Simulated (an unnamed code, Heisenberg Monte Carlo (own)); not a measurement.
# Two sublattices by hand: the ordering temperature of Ti2CrSe4

Given the couplings of Ti2CrSe4, at what temperature do the two kinds of site order in mean field, and which carries the larger order?

Calculated with the unnamed code; PBEsol with U = 3.5 eV on Cr d and U = 3 eV on Ti d; plane-wave spin-polarised DFT, collinear, default PAW files, exchange couplings from one run's states.

In doubt: couplings from runs with rigid moments are approximate, which bears on exchange couplings and what follows from them.

## (1) The structure

It takes space group C2/m (No. 12, monoclinic). Conventional cell: a = 13.515 Å, b = 3.582 Å, c = 6.395 Å, α = 90.00°, β = 116.02°, γ = 90.00°. Nearest to Ti lie 6 Se at 2.53 to 2.71 Å. Cr has 6 Se at 2.60 to 2.61 Å nearest. Nearest to Se lie 3 Ti at 2.53 to 2.54 Å and 1 Cr at 2.61 Å. Nearest to Se lie 2 Cr at 2.60 Å and 3 Ti at 2.67 to 2.71 Å. Farther neighbours and most contacts between anions are not listed.

Structure file:

```cif
data_structure
_symmetry_space_group_name_H-M 'C2/m'
_symmetry_Int_Tables_number 12
_cell_length_a 13.5149
_cell_length_b 3.5820
_cell_length_c 6.3953
_cell_angle_alpha 90.000
_cell_angle_beta 116.024
_cell_angle_gamma 90.000
_cell_volume 278.21
loop_
_atom_site_label
_atom_site_type_symbol
_atom_site_symmetry_multiplicity
_atom_site_Wyckoff_symbol
_atom_site_fract_x
_atom_site_fract_y
_atom_site_fract_z
_atom_site_occupancy
Ti1 Ti 4 i 0.25570 0.00000 0.29197 1
Cr1 Cr 2 a 0.00000 0.00000 0.00000 1
Se1 Se 4 i 0.11486 0.00000 0.45194 1
Se2 Se 4 i 0.36604 0.00000 0.02596 1
```

## (2) Given

File input.yaml:

```yaml
crystal:
  lattice:
    - [6.7574599733, -1.79102229, 0.0]
    - [6.7574599733, 1.79102229, 0.0]
    - [-2.8058997101, 0.0, 5.7469103248]
  atoms:
    - { symbol: Ti, position: [0.2557, 0.2557, 0.29197333], spin: 1.0 }
    - { symbol: Ti, position: [0.7443, 0.7443, 0.70802667], spin: 1.0 }
    - { symbol: Cr, position: [0.0, 0.0, 0.0], spin: 3.6 }
    - { symbol: Se, position: [0.11486343, 0.11486343, 0.45194479] }
    - { symbol: Se, position: [0.88513657, 0.88513657, 0.54805521] }
    - { symbol: Se, position: [0.36603899, 0.36603899, 0.025959] }
    - { symbol: Se, position: [0.63396101, 0.63396101, 0.974041] }
magnetization:
  spin_polarized: true
kpoints:
  mp_grid: { grid: [8, 8, 6] }
  band_path:
    path:
      - [0.0, 0.0, 0.0]
      - [-0.2717485366, 0.2717485366, 0.0]
      - [-0.7282514634, -0.2717485366, 0.0]
      - [-0.5, -0.5, 0.0]
      - [0.0, 0.0, 0.0]
      - [-0.5, -0.5, 0.5]
      - [-0.7484161653, -0.2515838347, 0.5]
    npoints: 11
hamiltonian:
  xc: pbesol
  hubbard:
    sites:
      - { species: Cr, l: d, u_eff: 3.5, starting_ns: occupation_matrices }
      - { species: Ti, l: d, u_eff: 3.0, starting_ns: occupation_matrices }
    projectors: ortho-atomic
scf:
  occupations: { method: fermi_dirac, width: 0.02 }
  lower_state_search: "off"
output:
  write_bands: true
  eigenstates:
    nscf_kmesh: { grid: [10, 10, 6] }
    top_band: c102
    exchange_couplings: { magnetic: [{ species: Ti }, { species: Cr }] }
checkpoint:
  read: ground.run
```

Run with:

```
dft run input.yaml --threads 4 --pin off --max-ram 8192MiB --backend cpu --events-out ev --progress --plain --runs-dir out
```

Numbers of over 12 decimals in the logs are rounded to 6 here.

The log of the run:

```text
[...]
k-point 1 ↑: bands = [... 47 lower, 9.2355, 9.2527, 9.8279, 10.2309, 10.4472, 10.7548, 11.0165, 11.4247, ... 10 higher]
  k-point 2 ↑: bands = [... 47 lower, 9.0729, 9.2145, 9.5454, 9.9835, 10.1471, 10.6744, 10.9784, 11.2020, ... 10 higher]
  k-point 113 ↓: bands = [... 47 lower, 9.8982, 12.2085, 12.2365, 13.2026, 13.4555, 13.5148, 13.7160, 14.0957, ... 10 higher]
Occupation matrices written to <dir>
[key lines of the parts left out:]
SCF converged after 15 iterations
Magnetization: 6.0000 μB (54.0000 up, 48.0000 down)
Free energy (F): -29993.604711 eV
Fermi energy:    11.270029 eV
```

It took 2.7 min on 4 threads of Intel Xeon 6975P-C (Granite Rapids), shared host; peak memory 4.9 GiB.

No rotation is typed; constrained moments failed or did not fit here, and the run fell back to rigid ones.

This run about the ferromagnetic state, at rigid moments, gave the couplings below, with E = −Σ J_ij e_i·e_j over ordered pairs of unit vectors. The magnetic atoms fall into two kinds: Ti(A) (Ti1 and Ti2) and Cr(B) (Cr3). For one atom of each kind the table lists the shells whose term z × |J| reaches 3 % of the larger total from either end (a cut chosen so that the result stays within 4 % of the full sum); s is +1 for parallel and −1 for opposed moments in this state.

| from | to | distance (Å) | z | s | J (meV) | z s J (meV) |
| --- | --- | --- | --- | --- | --- | --- |
| Ti(A) | Ti(A) | 3.27 | 2 | +1 | 16.7 | 33.4 |
| Ti(A) | Ti(A) | 3.58 | 2 | +1 | 2.45 | 4.9 |
| Ti(A) | Cr(B) | 3.13 | 1 | +1 | 7.15 | 7.15 |
| Ti(A) | Cr(B) | 4.64 | 2 | +1 | 7.22 | 14.4 |
| Ti(A) | Cr(B) | 4.75 | 2 | +1 | 2.48 | 4.96 |
| Ti(A) | Cr(B) | 4.80 | 2 | +1 | 2.18 | 4.36 |
| Cr(B) | Ti(A) | 3.13 | 2 | +1 | 7.15 | 14.3 |
| Cr(B) | Ti(A) | 4.64 | 4 | +1 | 7.22 | 28.9 |
| Cr(B) | Ti(A) | 4.75 | 4 | +1 | 2.48 | 9.92 |
| Cr(B) | Ti(A) | 4.80 | 4 | +1 | 2.18 | 8.72 |
| Cr(B) | Cr(B) | 3.58 | 2 | +1 | -1.34 | -2.68 |
| Cr(B) | Cr(B) | 6.99 | 4 | +1 | 0.793 | 3.17 |
| Cr(B) | Cr(B) | 8.63 | 4 | +1 | 1.9 | 7.6 |

## (3) The molecular fields

Let m_A and m_B be the thermal means along each atom's own direction. Each pair counts twice, so an atom of kind a feels h_a = 2 Σ_b M_ab m_b, with M_ab the sum of z s J from a to the atoms of kind b. For classical unit spins m_a ≈ h_a/(3 k_BT) near the transition, so order sets in where k_BT = (2/3) λ, with λ the largest eigenvalue of M.

| M (meV) | to Ti(A) | to Cr(B) |
| --- | --- | --- |
| from Ti(A) | 38.3 | 30.91 |
| from Cr(B) | 61.82 | 8.092 |

λ = (M_AA + M_BB)/2 + √[((M_AA − M_BB)/2)² + M_AB M_BA] = 23.20 + √[(15.10)² + 1911] = 69.4 meV, so T = 2 × 69.45 / (3 × 0.08617) = 537 K. The program, with all shells, gives 559 K.

## (4) Results

* largest eigenvalue of M: 69.4 meV
* mean-field temperature by hand: 537 K
* mean-field temperature of the program: 559 K

**Reading.** The 2 × 2 matrix gives a mean-field temperature of 537 K, 3.9 % from the program's value. The eigenvector has m_B/m_A = 1.0: just below the transition both kinds order alike. With fluctuations the other estimates are 406 K by Tyablikov, 386 K by Monte Carlo (own code), smoothed heat-capacity peak and 424 K by its susceptibility peak.

To bear in mind: On simple test lattices, Monte Carlo cells of this size put the heat-capacity peak about 5 % under the transition. In sibling runs with other settings (strain; 6 of 6 at rigid moments) the mean-field temperature, where this order stays the lowest by its couplings, runs from 493 to 589 K. This exercise is set only for crystals whose listed pairs give the program's mean-field value within 4 %, so that agreement is no test of the method. Temperatures are for classical spins of fixed length. Couplings at rigid moments can miss size and sign. The cell is a computed entry of a database, at its computed volume; whether it is the phase that this substance takes at low temperature was not checked, so the results belong to this structure alone. The program's own search for lower states was off in the run that this rests on.

[Logs and program files are shortened in this print: banners, set-up blocks, solver, clock and traceback lines can be left out without a mark of their own.]

[Logs are printed without paths, hosts, clocks, repeated set-up lines and the standing remarks that a program may print on its own settings, such as how far it seeks lower states.]

[Hosts, paths, dates, database ids (printed as entryN), source tags and the programs' standing remarks are cut or masked in the printed files.]

[Where a cell is said to come from a database of computed structures, the database is the Materials Project.]
